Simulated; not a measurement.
# Ti_Sn (−1) in a 72-atom cell of SnO2 (P4_2/mnm), part 2 of 2

Aim: the structure, spin and electronic states of Ti_Sn in SnO2 (P4_2/mnm) with charge −1. The model is a cell of 72 host atoms with 1 Sn taken out and 1 Ti put in.

Plane-wave PAW DFT, r2SCAN; relaxation and single points of a defect supercell at fixed charge in a uniform background.

So far: Set-up; Geometry, r2SCAN.

**3. Single point on the relaxed structure**

Level of this step: plane-wave PAW DFT, r2SCAN; single point of a charged defect supercell on the structure relaxed with r2SCAN; PAW set soft_1.

The relaxed structure is kept and the sampling changed to a 2×2×2 shifted mesh. This run also reports how far each state near the gap is spread, and the spin density at the nuclei.

The sampling is now a 2×2×2 shifted mesh.

File qm1_M1.point/input.yaml:

```yaml
crystal:
  checkpoint: "../qm1_M1.relax.run"
  host: checkpoint
total_charge: -1
basis:
  ecutwfc: 500
  xc_grid: 2
hamiltonian:
  xc: r2scan
  pseudopotentials: { kind: paw, paw: { folder: soft_1 } }
kpoints:
  mp_grid: { grid: [2, 2, 2], shift: [0.5, 0.5, 0.5] }
magnetization:
  spin_polarized: true
  initial_magnetization: 1
  spin_locking: { lock_magnetization: hard }
scf:
  occupations: { method: fermi_dirac, width: 0.01 }
  max_iter: 100
output:
  forces: true
  eigenvalues: true
  charged_corrections:
    epsilon: [4.6, 4.6, 4.91]
    static_epsilon: [13.48, 13.48, 10.42]
    defect_position: [0.5, 0.5, 0.666667]
  eigenstates: { localisation: true }
  populations: true
  efg: {}
  band_densities: [{ bands: [v1, v1] }, { bands: [c1, c1] }]
  write_density: true
  write_potential: true
  volumetric_format: npy
  elf: true
checkpoint:
  read: "../qm1_M1.relax.run"
  write: "../qm1_M1.point.run"
  compress: false
  write_wavefunctions: false
  write_every: 100000
```

On the command line:

```
$ dft run input.yaml --threads 4 --pin off --max-ram 15073MiB --backend cpu --events-out ev --progress --plain --runs-dir out
```

Numbers of over 12 decimals in the logs are rounded to 6 here.

The log of the run:

```text
[...]
Warning: at least one further symmetry operation maps every atom of the structure, as the run holds it, onto an atom to within 3.77e-5 (fractional), and is not used: no operation is sought that the atoms, as the run holds them, miss by more than 2.00e-5, [...]
[...]
crystal.checkpoint: the structure is that of <dir>, a `relax` run, at its step 6: its result, under r2scan at a charge of -1 e; 72 atoms read, 1 with a starting moment; crystal.structure_sha256 for this input is
Sn: output.efg is read without spin–orbit coupling, which moves field gradients at and beside such atoms by some per cent and up to a factor of two; PAW files take it under magnetization.noncollinear and magnetization.spin_orbit
[...]
Crystal: 72 atoms, lattice volume = 869.415 Å³
Basis set: ecut = 500 eV, 22119 PW (Γ), exchange–correlation on 144×144×144 points (8 copies of the dense FFT grid, shifted against one another)
Bands: 384, of which v1, the nominal top of the filled ones, is band 312 counted from 1 (311 counted from 0)
Symmetry: 1 space group operations
[...]
k-points: 4 of 8 (time reversal used)
[...]
Stability of the state it starts from, as read at its close in the collinear treatment: not read, because the mixer in use, unlike msr1, does not test its closes by its own steps (another_mixer); its run was given moments
Starting moments: Σ|m| = 1 μB on 1 of 72 sites; this step starts from the density that it was given
[...]
SCF iter  15: F=-168688.770665 eV  HF=-168688.770665 eV  |F-HF|=8.73e-11  |Δ(HF+E_count)|=  1.16e-10  Δρ=9.41e-8 (↑9.41e-8 ↓6.57e-8)  dr2=2.01e-10  dr2_τ=2.33e-12  dr2_m=1.13e-11  M=1.000 μB ∫|m|=1.081 μB  ethr=1.52e-12  ⟨swp⟩=6.5  Hψ=12816  notcnv=0
SCF 1 converged in 15 iterations: F = -168688.770665 eV  dr2 = 2.01e-10
[...]
this state was not tested for a lower state beside it, because the mixer in use, unlike msr1, does not test its closes by its own steps (another_mixer; see scf.mixing.algorithm and scf.lower_state_search)
SCF converged after 15 iterations
Magnetization: 1.0000 μB (312.0000 up, 311.0000 down)
Absolute magnetization: 1.0671 μB (∫|ρ↑−ρ↓|, with the PAW one-centre terms)
[...]
Per-site moments (μB) at R_I (Å): [(0.00481036, 0.848381), (0.00577278, 0.852060), (0.00489003, 0.848389), [... 69 left out ...]
Free energy (F): -168688.770665 eV
[...]
Internal energy: -168688.766940 eV  (E = F + TS)
E sigma→0 (E₀):  -168688.768802 eV
Entropy (-TS):   -0.003725 eV (-0.052 meV/atom)
Fermi energy:    11.744900 (↑ 11.748897, ↓ 10.242350) eV
[...]
--- Forces (eV/Å), atoms counted from 1 ---
  atom   1  Sn     0.01831100     0.01860226     0.00452793
  atom   2  Sn     0.00178300     0.00145469     0.02037485
  [... 15 atoms left out ...]
  atom  18  O     -0.01169835    -0.01192901    -0.00683254
  [... 9 atoms left out ...]
  atom  28  O     -0.03054900     0.03464550     0.08627683
  [... 5 atoms left out ...]
  atom  34  O     -0.03526641     0.03085773    -0.08370642
  [... 10 atoms left out ...]
  atom  45  O      0.03526617    -0.03103416     0.08214319
  [... 5 atoms left out ...]
  atom  51  O      0.03037999    -0.03428701    -0.08560800
  [... 1 atom left out ...]
  atom  53  O      0.03169023     0.01895853     0.01563961
  [... 2 atoms left out ...]
  atom  56  Sn    -0.00007212     0.00097586     0.07777121
  [... 5 atoms left out ...]
  atom  62  Sn    -0.00107221     0.00027599    -0.07859560
  [... 5 atoms left out ...]
  atom  68  Ti     0.00111387    -0.00113321     0.00065787
  [... 2 atoms left out ...]
  atom  71  O      0.01190473     0.01199685     0.00542646
  [... 1 atom left out ...]
  max |Σ_I F_I| component: 7.91e-4 eV/Å
--- PAW observables at the nuclei: V_zz in 10²¹ V/m², potentials from the cell's mean, atoms counted from 1 ---
  [... 34 lines on atoms farther from the defect left out ...]
  atom  18  O  V_zz =    -8.241418   η = 0.3756   by run symmetry: allowed
            electrostatic potential = -627.038352 V   contact ρ = 2155.763506 e/Å³   contact ρ_s (e/Å³): all electrons +0.112540, valence +0.106008
  [... 18 lines on atoms farther from the defect left out ...]
  atom  28  O  V_zz =    -7.714026   η = 0.6970   by run symmetry: allowed
[...]
atom  34  O  V_zz =    -7.713156   η = 0.6970   by run symmetry: allowed
[...]
atom  45  O  V_zz =    -7.714405   η = 0.6962   by run symmetry: allowed
[...]
atom  51  O  V_zz =    -7.716742   η = 0.6966   by run symmetry: allowed
[...]
atom  53  O  V_zz =   -10.608266   η = 0.1326   by run symmetry: allowed
[...]
atom  56  Sn V_zz =    +5.691888   η = 0.5850   by run symmetry: allowed
[...]
atom  62  Sn V_zz =    +5.698333   η = 0.5816   by run symmetry: allowed
[...]
atom  68  Ti V_zz =    -3.650711   η = 0.5861   by run symmetry: allowed
[...]
atom  71  O  V_zz =    -8.241651   η = 0.3757   by run symmetry: allowed
[...]
F Makov-Payne    = n/a  (the rows are of the electrons' constant alone; dft place-levels tells what screens the charge)
[...]
--- Band table (eV; the first three rows and the last of 8) ---
[...]
[... further k-points left out ...]
--- Löwdin populations: 72 sites ---
  site symbol       q [e]    m [muB]
     0     Sn     12.1649     0.0152
     1     Sn     12.1717     0.0177
  [... 15 atoms left out ...]
    17      O      6.8403    -0.0016
  [... 9 atoms left out ...]
    27      O      6.8434    -0.0031
  [... 5 atoms left out ...]
    33      O      6.8434    -0.0031
  [... 10 atoms left out ...]
    44      O      6.8434    -0.0031
  [... 5 atoms left out ...]
    50      O      6.8435    -0.0031
  [... 1 atom left out ...]
    52      O      6.8678     0.0052
  [... 2 atoms left out ...]
    55     Sn     12.1759     0.0237
  [... 5 atoms left out ...]
    61     Sn     12.1759     0.0238
  [... 5 atoms left out ...]
    67     Ti     10.4971     0.4590
  [... 2 atoms left out ...]
    70      O      6.8403    -0.0016
  [... 1 atom left out ...]
  spilling = 0.005011 (of n_electrons = 623.000000)
--- Band densities, each state counted as filled ---
  window                                       electrons  max residual (eV)  cut levels
  bands: [v1, v1]                    1.000000 + 1.000000             4.5e-5           0
  bands: [c1, c1]                    1.000000 + 1.000000             2.3e-4           0
```

Wall time 8.9 min (4 threads of Arm Neoverse V2, shared host); peak memory 8.2 GiB; 35 min of CPU time.

Under r2SCAN at a 2×2×2 shifted mesh the largest force component on this structure is 0.09 eV/Å.

States next to the filling edge at the first k-point, on the run's own zero (eigenstates.tsv). The participation number counts the atoms that a state is spread over, of 72; bands count from 0.

| spin | band | energy (eV) | occupation | participation | largest share on | share |
| --- | --- | --- | --- | --- | --- | --- |
| down | 305 | 8.251 | 1.00 | 36.3 | O23 | 0.04 |
| down | 306 | 8.271 | 1.00 | 40.3 | O11 | 0.05 |
| down | 307 | 8.345 | 1.00 | 31.9 | O35 | 0.06 |
| down | 308 | 8.362 | 1.00 | 34.5 | O6 | 0.05 |
| down | 309 | 8.428 | 1.00 | 20.7 | O18 | 0.11 |
| down | 310 | 8.707 | 1.00 | 39.1 | O18 | 0.05 |
| down | 311 | 11.776 | 0.00 | 68.6 | Sn2 | 0.02 |
| down | 312 | 12.928 | 0.00 | 3.1 | Ti68 | 0.56 |
| down | 313 | 12.960 | 0.00 | 2.1 | Ti68 | 0.69 |
| down | 314 | 13.064 | 0.00 | 3.4 | Ti68 | 0.54 |
| down | 315 | 13.268 | 0.00 | 11.9 | Ti68 | 0.27 |
| up | 306 | 8.264 | 1.00 | 40.3 | O11 | 0.05 |
| up | 307 | 8.338 | 1.00 | 31.3 | O35 | 0.06 |
| up | 308 | 8.355 | 1.00 | 34.6 | O6 | 0.05 |
| up | 309 | 8.425 | 1.00 | 20.7 | O18 | 0.11 |
| up | 310 | 8.702 | 1.00 | 37.5 | O18 | 0.06 |
| up | 311 | 11.725 | 0.92 | 7.9 | Ti68 | 0.35 |
| up | 312 | 11.771 | 0.10 | 5.3 | Ti68 | 0.42 |
| up | 313 | 12.682 | 0.00 | 1.9 | Ti68 | 0.73 |
| up | 314 | 12.834 | 0.00 | 1.8 | Ti68 | 0.74 |
| up | 315 | 13.201 | 0.00 | 45.3 | Ti68 | 0.06 |
| up | 316 | 13.340 | 0.00 | 48.8 | Sn14 | 0.05 |

Valence electrons by atom (Löwdin), nearest atoms first, with the excess over far atoms of the same element, which can also hold differences between inequivalent host sites (the log counts sites from 0):

| atom | distance from the centre (Å) | electrons | excess |
| --- | --- | --- | --- |
| Ti68 | 0.01 | 10.497 | - |
| O18 | 2.01 | 6.840 | -0.028 |
| O71 | 2.01 | 6.840 | -0.028 |
| O45 | 2.02 | 6.843 | -0.025 |
| O28 | 2.02 | 6.843 | -0.025 |
| O51 | 2.02 | 6.843 | -0.025 |
| O34 | 2.02 | 6.843 | -0.025 |
| Sn62 | 3.17 | 12.176 | 0.010 |

The largest moments in the atoms' spheres: Ti68 0.33, Sn62 0.01, Sn56 0.01, O22 0.01, O39 0.01, Sn8 0.01 μB.

Contact couplings A = (2/3) μ0 ge μB gN μN ρs / (2S h), for each element's most abundant magnetic isotope:

| atom | isotope | distance from the centre (Å) | contact spin density (e/Å³) | A (MHz) |
| --- | --- | --- | --- | --- |
| Sn62 | 119Sn | 3.17 | 4.71 | -1170.6 |
| Sn56 | 119Sn | 3.18 | 4.71 | -1170.0 |
| Sn8 | 119Sn | 7.45 | 3.97 | -986.0 |
| Sn2 | 119Sn | 7.45 | 3.97 | -985.9 |
| Sn31 | 119Sn | 3.70 | 3.60 | -893.8 |
| Sn25 | 119Sn | 3.70 | 3.60 | -893.5 |
| Sn43 | 119Sn | 3.70 | 3.59 | -892.6 |
| Sn49 | 119Sn | 3.70 | 3.59 | -892.4 |
| Sn55 | 119Sn | 5.86 | 3.31 | -822.2 |
| Sn1 | 119Sn | 5.86 | 3.31 | -822.1 |

Spin density in the ab plane at fractional z = 0.667, through the centre, with atoms of Sn and O and Ti within 0.45 Å of it.

Ten even steps from '_' (-0.01 e/Å³) to '@' (0.37 e/Å³), each cell a mean:
```
______________________________________________________
______________________________________________________
______________________________________________________
______________________________________________________
______________________________________________________
______________________________________________________
______________________________________________________
______________________________________________________
______________________________________________________
______________________..::..__________________________
______________________--%%**__________________________
______________________::**@@**..______________________
__________________________++@@**..____________________
__________________________..==--..____________________
____________________________....______________________
______________________________________________________
______________________________________________________
______________________________________________________
______________________________________________________
______________________________________________________
______________________________________________________
______________________________________________________
______________________________________________________
______________________________________________________
```
Columns run along a (9.5 Å), rows up along b (9.5 Å). Atoms in or near the plane, at fractional coordinates: Sn at (0.00, 0.00), O at (0.15, 0.15), O at (0.35, 0.35), Sn at (0.00, 0.50), O at (0.15, 0.65), O at (0.35, 0.85), Sn at (0.50, 0.00), O at (0.65, 0.15), O at (0.85, 0.35), Ti at (0.50, 0.50), O at (0.65, 0.65), O at (0.85, 0.85).

Valence density in the ab plane at fractional z = 0.667, through the centre, with atoms of Sn and O and Ti within 0.45 Å of it. It is the smooth field of the valence electrons, not physical close to the nuclei.

Values in units of 1e0 e/Å³, 13 rows by 16 columns, each cell a mean:
```
5.1 0.9 0.1 0.0 0.2 0.5 0.6 3.6 5.1 0.9 0.1 0.0 0.2 0.5 0.6 3.6
0.2 0.1 0.1 0.1 1.0 5.1 2.6 0.4 0.2 0.1 0.1 0.1 1.0 4.9 2.6 0.4
0.0 0.1 0.1 0.2 0.7 3.1 1.6 0.2 0.0 0.1 0.1 0.2 0.8 3.2 1.7 0.2
0.1 0.6 2.1 0.9 0.2 0.2 0.1 0.0 0.1 0.6 1.8 0.8 0.2 0.2 0.1 0.0
0.2 1.6 6.1 2.3 0.2 0.1 0.1 0.1 0.2 1.8 6.2 2.2 0.2 0.1 0.1 0.1
3.2 0.9 1.0 0.4 0.1 0.1 0.2 2.0 2.9 0.9 1.2 0.5 0.1 0.1 0.2 2.2
8.8 1.5 0.1 0.0 0.1 0.1 0.4 5.8 8.3 1.2 0.1 0.0 0.1 0.1 0.5 6.2
1.4 0.3 0.1 0.1 0.5 2.2 1.5 1.0 1.2 0.3 0.1 0.1 0.4 2.0 1.3 1.1
0.1 0.1 0.1 0.1 1.0 5.4 3.3 0.3 0.1 0.1 0.1 0.1 1.1 5.7 3.2 0.3
0.0 0.2 0.4 0.3 0.3 0.8 0.5 0.1 0.0 0.2 0.4 0.3 0.3 0.9 0.5 0.1
0.1 1.2 5.1 2.1 0.2 0.1 0.1 0.1 0.1 1.2 4.9 2.1 0.2 0.1 0.1 0.1
0.7 1.1 3.4 1.5 0.2 0.1 0.1 0.5 0.7 1.1 3.6 1.6 0.2 0.1 0.1 0.5
7.5 1.3 0.3 0.1 0.0 0.1 0.4 5.3 7.5 1.3 0.3 0.1 0.0 0.1 0.4 5.3
```
Columns run along a (9.5 Å), rows up along b (9.5 Å). Atoms in or near the plane, at fractional coordinates: Sn at (0.00, 0.00), O at (0.15, 0.15), O at (0.35, 0.35), Sn at (0.00, 0.50), O at (0.15, 0.65), O at (0.35, 0.85), Sn at (0.50, 0.00), O at (0.65, 0.15), O at (0.85, 0.35), Ti at (0.50, 0.50), O at (0.65, 0.65), O at (0.85, 0.85).

ELF in the ab plane at fractional z = 0.667, through the centre, with atoms of Sn and O and Ti within 0.45 Å of it. It is the smooth field of the valence electrons, not physical close to the nuclei.

Ten even steps from '0' (0.00) to '9' (0.84), each cell a mean:
```
002100014422000110000243210
121100269974211210004898521
111000499898311100017998962
000000488479610000027965983
000000268899610000014889983
013553125886200245411478851
048998411221002799862122200
169868830000004997785100000
159869940000003896797200001
226999830000122389995100112
012476400003788437862000120
001111000004878711110001110
002100014523888710000243210
121100169984366300003798621
111000389899400000016998962
000000388479710000016965984
000000168899610000014889983
013553125786300145411378851
048998411221001699962112200
169968830000003897796100000
159859950000012796797200001
226999830001122489996100112
012476410012100136762000120
001111000011000111100001110
```
Columns run along a (9.5 Å), rows up along b (9.5 Å). Atoms in or near the plane, at fractional coordinates: Sn at (0.00, 0.00), O at (0.15, 0.15), O at (0.35, 0.35), Sn at (0.00, 0.50), O at (0.15, 0.65), O at (0.35, 0.85), Sn at (0.50, 0.00), O at (0.65, 0.15), O at (0.85, 0.35), Ti at (0.50, 0.50), O at (0.65, 0.65), O at (0.85, 0.85).

From the caveats of place-levels on the r2SCAN run of this state at a 2×2×2 shifted mesh, each cut to its opening words:

- charge −1 (1 μB): it parts from the run at its places by a charge that spreads by about 2.2 Å along one vector (1.7 Å or more is wide), by the spins about the atoms, where the [...]
- charge −1 (1 μB): a band-filling correction moves a carrier to the host's band edge, which changes its energy by -1.204 eV
- charge −1 (1 μB): flagged: stability check not made

**4. Results**

* charge: −1
* total moment: 1.00 μB, locked in the input
* energy gained in the first finished relaxation of this state as set up: 1.71 eV, from the randomly displaced start
* largest displacement from the ideal sites: 0.05 Å
* neighbours of Ti68: O 2.01, O 2.01, O 2.02, O 2.02, O 2.02, O 2.02 Å
* move of Ti68 off its site: 0.00 Å
* states at the filling edge: filled in part
* largest moment in an atom's sphere: 0.33 μB on Ti68

What this shows: At charge −1 the cell relaxes by 1.71 eV from its start (a figure that depends in part on that start) in its first finished relaxation; after the last one (r2SCAN) atoms stand up to 0.05 Å from the ideal sites. place-levels (r2SCAN) holds charge −1 at 1 μB, and puts (0/−1) at 1.80 eV (with band filling) above the valence top, with a gap of 1.80 eV. The energy fell by 1.708 eV from the randomly displaced start; against the sites as typed, O71 ends farthest off, by 0.05 Å, once the mean shift is taken out. Against a neutral run at the same places, place-levels reads the difference in charge as wide (2.20 Å where it is widest against the cell, wide from 1.66 Å); the carrier so read can be that of either run. Under r2SCAN at a 2×2×2 shifted mesh, some levels at the filling edge are filled in part, under a smearing of 0.01 eV. Under r2SCAN at a 2×2×2 shifted mesh, the place-levels run that reads this state adds a band-filling term of -1.20 eV, which it does where it finds carriers beyond a band edge of the host. Limits: r2SCAN makes the gap too small and tends to spread out bound carriers; spin–orbit coupling, which can matter with heavy atoms, is left out.

[Logs are printed without paths, hosts, clocks, repeated set-up lines and the standing remarks that a program may print on its own settings, such as how far it seeks lower states.]

[Hosts, paths, dates, database ids (printed as entryN), source tags and the programs' standing remarks are cut or masked in the printed files.]

[A defect's name tells the site on which it was built; relaxed atoms can leave that site.]

[For some hosts the program warned that the k-mesh of the response run may be too coarse for force constants and the static dielectric constant; such warnings are not shown here.]
